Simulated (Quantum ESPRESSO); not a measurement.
# TlBi2 (P6/mmm): phonons by level of theory, part 2 of 3

Aim: how far do the phonons of TlBi2 (P6/mmm) hang on the functional and the potentials?

Quantum ESPRESSO 7.5; DFT LDA, scalar-relativistic, plane waves, PseudoDojo norm-conserving pseudopotentials.

So far. Step 2 (A probe with smearing): No gap opens on this mesh, so smearing is kept; the start stands at -3.1 GPa. Step 4 (Self-consistent run for the response): The cell stands at -0.005 GPa, close enough for phonons.

**5. Linear response at Γ**

At q = 0 one unit cell holds all displacements; symmetry groups them into irreducible representations that are solved one by one. With smeared occupations no response to a homogeneous field can be asked.

ph.in reads:

```
phonons
 &inputph
    prefix='x',
    outdir='./tmp',
    fildyn='g.dyn',
    tr2_ph=1.0d-18,
    alpha_mix(1)=0.4,
    nmix_ph=8,
 /
0.000000000000 0.000000000000 0.000000000000
```

On the command line:

```console
> OMP_NUM_THREADS=1 mpirun -n 4 ph.x -nk 4 -in ph.in > ph.out
```

The log of the run:

```text
[banners, grids, parts of the stress and lines that vanish by symmetry left out]
[banner, memory and clock lines left out]
Program PHONON v.7.5

     ./tmp/x.save/

     IMPORTANT: XC functional enforced from input :
     Exchange-correlation= PW
                           (   1   4   0   0   0   0   0)
     Any further DFT definition will be discarded
     Please, verify this is what you really want

     G-vector sticks info

     Reading collected, re-writing distributed wavefunctions in ./tmp/

     Number and degeneracy of irreps per q-point
       N         xq(1)         xq(2)         xq(3)   N irreps
       1   0.000000000   0.000000000   0.000000000       6
        1   2   1   1   2   2

     Calculation of q =    0.0000000   0.0000000   0.0000000

     phonons

     bravais-lattice index     =            0
     lattice parameter (alat)  =      10.5993  a.u.
     unit-cell volume          =     601.1341 (a.u.)^3
     number of atoms/cell      =            3
     number of atomic types    =            2
     kinetic-energy cut-off    =      70.0000  Ry
     charge density cut-off    =     280.0000  Ry
     convergence threshold     =      1.0E-18
     beta                      =       0.4000
     number of iterations used =            8
     Exchange-correlation= PW
                           (   1   4   0   0   0   0   0)

     celldm(1)=   10.59929  celldm(2)=    0.00000  celldm(3)=    0.00000
     celldm(4)=    0.00000  celldm(5)=    0.00000  celldm(6)=    0.00000

     crystal axes: (cart. coord. in units of alat)
               a(1) = (  1.0000  0.0000  0.0000 )
               a(2) = ( -0.5000  0.8660  0.0000 )
               a(3) = (  0.0000  0.0000  0.5829 )

     reciprocal axes: (cart. coord. in units 2 pi/alat)
               b(1) = (  1.0000  0.5774 -0.0000 )
               b(2) = (  0.0000  1.1547  0.0000 )
               b(3) = (  0.0000 -0.0000  1.7155 )

     Atoms inside the unit cell:

     Cartesian axes

     site n.  atom      mass           positions (alat units)
        1  Tl    204.3800   tau(    1) = (    0.00000    0.00000    0.00000  )
        2  Bi    208.9804   tau(    2) = (    0.50000    0.28868    0.29146  )
        3  Bi    208.9804   tau(    3) = (   -0.00000    0.57735    0.29146  )

     Computing dynamical matrix for
                    q = (   0.0000000   0.0000000   0.0000000 )

     25 Sym.Ops. (with q -> -q+G )

     G cutoff =  796.8051  (  47625 G-vectors)     FFT grid: ( 60, 60, 36)

     number of k points=    84  Marzari-Vanderbilt smearing, width (Ry)=  0.0200
                       cart. coord. in units 2pi/alat
        k(    1) = (   0.0000000   0.0000000   0.0000000), wk =   0.0020576
        k(    2) = (   0.0000000   0.0000000   0.1429581), wk =   0.0041152
        k(    3) = (   0.0000000   0.0000000   0.2859162), wk =   0.0041152
        [... further k-points left out ...]

     PseudoPot. # 1 for Tl read from file:
     ./pseudo/Tl.upf
     Pseudo is Norm-conserving + core correction, Zval = 13.0
     Using radial grid of 1936 points,  6 beta functions with:
                l(1) =   0
                l(2) =   0
                l(3) =   1
                l(4) =   1
                l(5) =   2
                l(6) =   2

     PseudoPot. # 2 for Bi read from file:
     ./pseudo/Bi.upf
     Pseudo is Norm-conserving + core correction, Zval = 15.0
     Using radial grid of 1454 points,  6 beta functions with:
                l(1) =   0
                l(2) =   0
                l(3) =   1
                l(4) =   1
                l(5) =   2
                l(6) =   2

     Mode symmetry, D_6h(6/mmm) point group:

     Atomic displacements:
     There are    6 irreducible representations

     Representation     1      1 modes -  To be done

     Representation     2      2 modes -  To be done

     Representation     3      1 modes -  To be done

     Representation     4      1 modes -  To be done

     Representation     5      2 modes -  To be done

     Representation     6      2 modes -  To be done

     Alpha used in Ewald sum =   2.6000

     Representation #   1 mode #   1

     Self-consistent Calculation
      iter #   1   av.it.:   7.5
      thresh= 1.000E-02 alpha_mix =  0.400 |ddv_scf|^2 =  4.094E-06
      iter #   2   av.it.:  12.0
      thresh= 2.023E-04 alpha_mix =  0.400 |ddv_scf|^2 =  9.559E-08
      iter #   3   av.it.:  12.4
      thresh= 3.092E-05 alpha_mix =  0.400 |ddv_scf|^2 =  4.313E-09
      iter #   4   av.it.:  12.7
      thresh= 6.567E-06 alpha_mix =  0.400 |ddv_scf|^2 =  2.064E-11
      iter #   5   av.it.:  11.9
      thresh= 4.543E-07 alpha_mix =  0.400 |ddv_scf|^2 =  2.629E-12
      iter #   6   av.it.:  12.6
      thresh= 1.621E-07 alpha_mix =  0.400 |ddv_scf|^2 =  7.466E-15
      iter #   7   av.it.:  12.8
      thresh= 8.641E-09 alpha_mix =  0.400 |ddv_scf|^2 =  8.933E-17
      iter #   8   av.it.:  12.3
      thresh= 9.451E-10 alpha_mix =  0.400 |ddv_scf|^2 =  9.777E-18
      iter #   9   av.it.:  12.9
      thresh= 3.127E-10 alpha_mix =  0.400 |ddv_scf|^2 =  1.270E-20

     End of self-consistent calculation

     Convergence has been achieved

     Representation #   2 modes #   2   3

     Self-consistent Calculation
      iter #   1   av.it.:   9.1
      thresh= 1.000E-02 alpha_mix =  0.400 |ddv_scf|^2 =  8.787E-06
      iter #   2   av.it.:  14.2
      thresh= 2.964E-04 alpha_mix =  0.400 |ddv_scf|^2 =  3.008E-07
      iter #   3   av.it.:  14.0
      thresh= 5.484E-05 alpha_mix =  0.400 |ddv_scf|^2 =  2.386E-09
      iter #   4   av.it.:  15.1
      thresh= 4.885E-06 alpha_mix =  0.400 |ddv_scf|^2 =  3.292E-11
      iter #   5   av.it.:  14.2
      thresh= 5.738E-07 alpha_mix =  0.400 |ddv_scf|^2 =  2.672E-12
[...]
End of self-consistent calculation

     Convergence has been achieved

     Representation #   3 mode #   4

     Self-consistent Calculation
[...]
End of self-consistent calculation

     Convergence has been achieved

     Representation #   4 mode #   5

     Self-consistent Calculation
[...]
End of self-consistent calculation

     Convergence has been achieved

     Representation #   5 modes #   6   7

     Self-consistent Calculation
[...]
End of self-consistent calculation

     Convergence has been achieved

     Representation #   6 modes #   8   9

     Self-consistent Calculation
[...]
iter #   4   av.it.:  14.4
      thresh= 4.547E-06 alpha_mix =  0.400 |ddv_scf|^2 =  2.745E-10
      iter #   5   av.it.:  14.6
      thresh= 1.657E-06 alpha_mix =  0.400 |ddv_scf|^2 =  3.163E-12
      iter #   6   av.it.:  14.4
      thresh= 1.779E-07 alpha_mix =  0.400 |ddv_scf|^2 =  3.066E-13
      iter #   7   av.it.:  15.1
      thresh= 5.537E-08 alpha_mix =  0.400 |ddv_scf|^2 =  9.900E-15
      iter #   8   av.it.:  15.1
      thresh= 9.950E-09 alpha_mix =  0.400 |ddv_scf|^2 =  3.277E-16
      iter #   9   av.it.:  15.1
      thresh= 1.810E-09 alpha_mix =  0.400 |ddv_scf|^2 =  4.230E-18
      iter #  10   av.it.:  14.5
      thresh= 2.057E-10 alpha_mix =  0.400 |ddv_scf|^2 =  7.527E-19

     End of self-consistent calculation

     Convergence has been achieved

     Number of q in the star =    1
     List of q in the star:
          1   0.000000000   0.000000000   0.000000000

     Diagonalizing the dynamical matrix

     q = (    0.000000000   0.000000000   0.000000000 )

 **************************************************************************
     freq (    1) =      -0.017261 [THz] =      -0.575780 [cm-1]
     freq (    2) =       0.013153 [THz] =       0.438729 [cm-1]
     freq (    3) =       0.013153 [THz] =       0.438729 [cm-1]
     freq (    4) =       0.838077 [THz] =      27.955255 [cm-1]
     freq (    5) =       0.867376 [THz] =      28.932544 [cm-1]
     freq (    6) =       1.761819 [THz] =      58.767965 [cm-1]
     freq (    7) =       1.761819 [THz] =      58.767965 [cm-1]
     freq (    8) =       2.512923 [THz] =      83.822103 [cm-1]
     freq (    9) =       2.512923 [THz] =      83.822103 [cm-1]
 **************************************************************************

     Mode symmetry, D_6h(6/mmm) point group:

     freq (   1-   1) =         -0.6  [cm-1]   --> A_2u            I
     freq (   2-   3) =          0.4  [cm-1]   --> E_1u            I
     freq (   4-   4) =         28.0  [cm-1]   --> B_1g
     freq (   5-   5) =         28.9  [cm-1]   --> A_2u            I
     freq (   6-   7) =         58.8  [cm-1]   --> E_1u            I
     freq (   8-   9) =         83.8  [cm-1]   --> E_2g            R
```

Elapsed: 23 min, on 4 MPI ranks of Arm Neoverse V2, shared host.

Numbers from this step:

* largest acoustic frequency at the zone centre before the sum rule: -0.58 cm⁻¹
* highest optical zone-centre mode (no LO-TO term): 83.82 cm⁻¹
* lowest optical zone-centre mode: 27.96 cm⁻¹

The acoustic modes at Γ come out as far as 0.6 cm⁻¹ from zero, where they should vanish, a small numerical error.

**6. Zone-centre analysis**

A rigid shift of the crystal must cost nothing, but grids and finite bases break this; the acoustic sum rule is imposed before the matrix is diagonalised again.

dynmat.in reads:

```
 &input
    fildyn='g.dyn',
    asr='crystal',
    fileig='dynmat.eig',
 /
```

On the command line:

```console
> dynmat.x -in dynmat.in > dynmat.out
```

The log of the run:

```text
[banner, memory and clock lines left out]
Program DYNMAT v.7.5

     Reading Dynamical Matrix from file g.dyn
     ...Force constants read
     ...epsilon and Z* not read (not found on file)
     Acoustic Sum Rule: || Z*(ASR) - Z*(orig)|| =    0.000000E+00
     Acoustic Sum Rule: ||dyn(ASR) - dyn(orig)||=    8.483409E-06
     A direction for q was not specified:TO-LO splitting will be absent

     Polarizability (A^3 units)
     multiply by 1.000000 for Clausius-Mossotti correction
         0.000000    0.000000    0.000000
         0.000000    0.000000    0.000000
         0.000000    0.000000    0.000000

     IR activities are in (D/A)^2/amu units

# mode   [cm-1]    [THz]      IR
    1      0.00    0.0000    0.0000
    2      0.00    0.0000    0.0000
    3      0.00    0.0000    0.0000
    4     27.96    0.8381    0.0000
    5     28.93    0.8674    0.0000
    6     58.77    1.7618    0.0000
    7     58.77    1.7618    0.0000
    8     83.82    2.5129    0.0000
    9     83.82    2.5129    0.0000

[end of the log left out, with the tail of the file of modes that dynmat.x writes under the same name]
```

Wall time 0.47 s (1 thread).

Unit eigenvectors of the mass-weighted matrix after the sum rule; no LO-TO term. The modes at Γ (shares of kinetic energy by element, %):

| mode | frequency (cm⁻¹) | Tl % | Bi % |
| --- | --- | --- | --- |
| 1 | 0.0 | 33 | 67 |
| 2 | 0.0 | 33 | 67 |
| 3 | 0.0 | 33 | 67 |
| 4 | 28.0 | 0 | 100 |
| 5 | 28.9 | 67 | 33 |
| 6 | 58.8 | 67 | 33 |
| 7 | 58.8 | 67 | 33 |
| 8 | 83.8 | 0 | 100 |
| 9 | 83.8 | 0 | 100 |

Displacements in mode 4 (28.0 cm⁻¹), the largest set to 1:
```
Tl1  0.00  0.00  0.00
Bi2  0.00  0.00  1.00
Bi3  0.00  0.00 -1.00
```

Displacements in mode 9 (83.8 cm⁻¹), the largest set to 1:
```
Tl1  0.00  0.00  0.00
Bi2  0.38  1.00  0.00
Bi3 -0.38 -1.00  0.00
```

The rule moves no optical mode by more than 0.1 cm⁻¹.

**7. Relaxing the cell and atoms, PBEsol, PseudoDojo NC**

Each level has its own equilibrium cell, and frequencies belong to that cell.

The potential files change with the level, under the same file names as before.

This step: DFT PBEsol, scalar-relativistic, plane waves, PseudoDojo norm-conserving pseudopotentials (Quantum ESPRESSO 7.5).

relax.in reads:

```
 &control
    calculation='vc-relax',
    prefix='x',
    outdir='./tmp',
    pseudo_dir='./pseudo',
    tprnfor=.true.,
    tstress=.true.,
    forc_conv_thr=2.0d-05,
    etot_conv_thr=1.0d-07,
    nstep=40,
 /
 &system
    ibrav=0,
    nat=3,
    ntyp=2,
    ecutwfc=79,
    occupations='smearing',
    smearing='mv',
    degauss=0.02,
 /
 &electrons
    conv_thr=1.0d-11,
    mixing_beta=0.7,
    electron_maxstep=100,
 /
 &ions
 /
 &cell
    press_conv_thr=0.2,
 /
ATOMIC_SPECIES
 Tl    204.3800  Tl.upf
 Bi    208.9804  Bi.upf
CELL_PARAMETERS angstrom
     5.608904538    0.000000000    0.000000000
    -2.804452268    4.857453817    0.000000000
     0.000000000    0.000000000    3.269550440
ATOMIC_POSITIONS crystal
 Tl     0.000000000   0.000000000   0.000000000
 Bi     0.666666667   0.333333333   0.500000000
 Bi     0.333333333   0.666666667   0.500000000
K_POINTS automatic
 9 9 12 0 0 0
```

On the command line:

```console
> OMP_NUM_THREADS=1 mpirun -n 4 pw.x -nk 4 -in relax.in > relax.out
```

The log of the run:

```text
[banners, grids, parts of the stress and lines that vanish by symmetry left out]
[banner, memory and clock lines left out]
Program PWSCF v.7.5

[...]
kinetic-energy cutoff     =      79.0000  Ry
     charge density cutoff     =     316.0000  Ry
     scf convergence threshold =      1.0E-11
[...]
energy convergence thresh.=      1.0E-07
     force convergence thresh. =      2.0E-05
     press convergence thresh. =      2.0E-01
     Exchange-correlation= PBESOL
                           (   1   4  10   8   0   0   0)
[...]
24 Sym. Ops., with inversion, found
[...]
number of k points=    84  Marzari-Vanderbilt smearing, width (Ry)=  0.0200
[...]
End of self-consistent calculation
[...]
the Fermi energy is    11.7501 ev
!    total energy              =    -449.09943042 Ry
[...]
press convergence thresh. =      2.0E-01
     Exchange-correlation= PBESOL
                           (   1   4  10   8   0   0   0)
[...]
24 Sym. Ops., with inversion, found
[...]
number of k points=    84  Marzari-Vanderbilt smearing, width (Ry)=  0.0200
[...]
c_bands:  1 eigenvalues not converged
[...]
End of self-consistent calculation
[...]
the Fermi energy is    11.2535 ev
!    total energy              =    -449.10043788 Ry
[...]
convergence has been achieved in  10 iterations
[...]
atom    1 type  1   force =     0.00000000   -0.00000000    0.00000000
     atom    2 type  2   force =    -0.00000000    0.00000000   -0.00000000
     atom    3 type  2   force =     0.00000000   -0.00000000    0.00000000
     Total force =     0.000000     Total SCF correction =     0.000000
[...]
total   stress  (Ry/bohr**3)                   (kbar)     P=       -0.02
[...]
XML data file, charge density, pseudopotentials, collected wavefunctions
```

It took 5.9 min on 4 MPI ranks; 24 min of CPU time.

The steps of the relaxation:

| step | energy less that of the first step (eV) | largest force (eV/Å) | volume (Å³) |
| --- | --- | --- | --- |
| 1 | 0.0000 | 0.0000 | 89.08 |
| 2 | -0.0064 | 0.0000 | 89.81 |
| 3 | -0.0110 | 0.0000 | 90.62 |
| 4 | -0.0137 | 0.0000 | 91.81 |
| 5 | -0.0137 | 0.0000 | 91.87 |
| 6 | -0.0137 | 0.0000 | 91.88 |
| 7 | -0.0137 | 0.0000 | 91.89 |
| 8 | -0.0137 | 0.0000 | 91.88 |
| 9 | -0.0137 | 0.0000 | 91.87 |
| 10 | -0.0137 | 0.0000 | 91.87 |

| conventional cell, symmetrised | before | after | change |
| --- | --- | --- | --- |
| a (Å) | 5.609 | 5.663 | +1.0 % |
| b (Å) | 5.609 | 5.663 | +1.0 % |
| c (Å) | 3.270 | 3.308 | +1.2 % |
| volume (Å³/atom) | 29.69 | 30.62 | +3.1 % |

The relaxed structure:

```
CELL_PARAMETERS angstrom
5.66303 0.00000 0.00000
-2.83152 4.90433 0.00000
0.00000 0.00000 3.30785
ATOMIC_POSITIONS crystal
Tl 0.00000 0.00000 0.00000
Bi 0.66667 0.33333 0.50000
Bi 0.33333 0.66667 0.50000
```

This step gave:

```
volume per atom : 30.62 Å³
pressure        : -0.001333 GPa
```

The volume changes by +3.1 % from the cell with which this run began.

**8. Self-consistent run for the response, PBEsol, PseudoDojo NC**

scf.in reads:

```
 &control
    calculation='scf',
    prefix='x',
    outdir='./tmp',
    pseudo_dir='./pseudo',
    tprnfor=.true.,
    tstress=.true.,
 /
 &system
    ibrav=0,
    nat=3,
    ntyp=2,
    ecutwfc=66.0,
    occupations='smearing',
    smearing='mv',
    degauss=0.02,
 /
 &electrons
    conv_thr=1.0d-12,
    mixing_beta=0.7,
    electron_maxstep=100,
 /
ATOMIC_SPECIES
 Tl    204.3800  Tl.upf
 Bi    208.9804  Bi.upf
CELL_PARAMETERS angstrom
     5.663030099    0.000000000    0.000000000
    -2.831515049    4.904327928    0.000000000
     0.000000000    0.000000000    3.307854760
ATOMIC_POSITIONS crystal
 Tl     0.000000000   0.000000000   0.000000000
 Bi     0.666666667   0.333333333   0.500000000
 Bi     0.333333333   0.666666667   0.500000000
K_POINTS automatic
 9 9 12 0 0 0
```

On the command line:

```console
> OMP_NUM_THREADS=1 mpirun -n 4 pw.x -nk 4 -in scf.in > scf.out
```

The log of the run:

```text
[banners, grids, parts of the stress and lines that vanish by symmetry left out]
[banner, memory and clock lines left out]
Program PWSCF v.7.5

[...]
kinetic-energy cutoff     =      66.0000  Ry
     charge density cutoff     =     264.0000  Ry
     scf convergence threshold =      1.0E-12
[...]
Exchange-correlation= PBESOL
                           (   1   4  10   8   0   0   0)
[...]
24 Sym. Ops., with inversion, found
[...]
number of k points=    84  Marzari-Vanderbilt smearing, width (Ry)=  0.0200
[...]
End of self-consistent calculation
[...]
the Fermi energy is    11.2535 ev
!    total energy              =    -449.10035975 Ry
[...]
convergence has been achieved in   9 iterations
[...]
atom    1 type  1   force =     0.00000000    0.00000000    0.00000000
     atom    2 type  2   force =     0.00000000    0.00000000    0.00000000
     atom    3 type  2   force =     0.00000000   -0.00000000    0.00000000
     Total force =     0.000000     Total SCF correction =     0.000000
[...]
total   stress  (Ry/bohr**3)                   (kbar)     P=       -0.36
[...]
XML data file, charge density, pseudopotentials, collected wavefunctions
```

It took 45 s on 4 MPI ranks; 3 min of CPU time.

Read from the output:

| Item | Value |
| --- | --- |
| pressure | -0.03633 GPa |

**9. Zone-centre response, PBEsol, PseudoDojo NC**

It starts from a fresh copy of the ground state of step 8.

ph.in is that of step 5.

On the command line:

```console
> OMP_NUM_THREADS=1 mpirun -n 4 ph.x -nk 4 -in ph.in > ph.out
```

The log of the run:

```text
[banners, grids, parts of the stress and lines that vanish by symmetry left out]
[banner, memory and clock lines left out]
Program PHONON v.7.5

[...]
Exchange-correlation= PBESOL
                           (   1   4  10   8   0   0   0)
[...]
kinetic-energy cut-off    =      66.0000  Ry
     charge density cut-off    =     264.0000  Ry
     convergence threshold     =      1.0E-18
[...]
Exchange-correlation= PBESOL
                           (   1   4  10   8   0   0   0)
[...]
q = (   0.0000000   0.0000000   0.0000000 )
     25 Sym.Ops. (with q -> -q+G )
     G cutoff =  765.8429  (  44805 G-vectors)     FFT grid: ( 60, 60, 36)
     number of k points=    84  Marzari-Vanderbilt smearing, width (Ry)=  0.0200
[...]
Mode symmetry, D_6h(6/mmm) point group:
[...]
Representation #   1 mode #   1
[...]
End of self-consistent calculation
     Convergence has been achieved
     Representation #   2 modes #   2   3
[...]
Convergence has been achieved
     Representation #   6 modes #   8   9
[...]
End of self-consistent calculation
     Convergence has been achieved
[...]
q = (    0.000000000   0.000000000   0.000000000 )
[...]
freq (    1) =      -0.140265 [THz] =      -4.678752 [cm-1]
     freq (    2) =      -0.139910 [THz] =      -4.666900 [cm-1]
     freq (    3) =      -0.139910 [THz] =      -4.666900 [cm-1]
     freq (    4) =       0.794499 [THz] =      26.501627 [cm-1]
     freq (    5) =       0.920530 [THz] =      30.705569 [cm-1]
     freq (    6) =       1.723299 [THz] =      57.483076 [cm-1]
     freq (    7) =       1.723299 [THz] =      57.483076 [cm-1]
     freq (    8) =       2.414648 [THz] =      80.543997 [cm-1]
     freq (    9) =       2.414648 [THz] =      80.543997 [cm-1]
[...]
Mode symmetry, D_6h(6/mmm) point group:
     freq (   1-   1) =         -4.7  [cm-1]   --> A_2u            I
     freq (   2-   3) =         -4.7  [cm-1]   --> E_1u            I
     freq (   4-   4) =         26.5  [cm-1]   --> B_1g
     freq (   5-   5) =         30.7  [cm-1]   --> A_2u            I
     freq (   6-   7) =         57.5  [cm-1]   --> E_1u            I
     freq (   8-   9) =         80.5  [cm-1]   --> E_2g            R
```

Wall time 22 min (4 MPI ranks); 88 min of CPU time.

This step gave:

```
largest acoustic frequency at the zone centre before the sum rule : -4.68 cm⁻¹
highest optical zone-centre mode (no LO-TO term)                  : 80.54 cm⁻¹
lowest optical zone-centre mode                                   : 26.5 cm⁻¹
```

The acoustic modes at Γ come out as far as 4.7 cm⁻¹ from zero, where they should vanish, a small numerical error.

(Part 2 of 3 ends here.)

[Host names and launcher messages were left out of these logs when they were recorded.]

[Logs are printed without paths, hosts, clocks, repeated set-up lines and the standing remarks that a program may print on its own settings, such as how far it seeks lower states.]

[Hosts, paths, dates, database ids (printed as entryN), source tags and the programs' standing remarks are cut or masked in the printed files.]
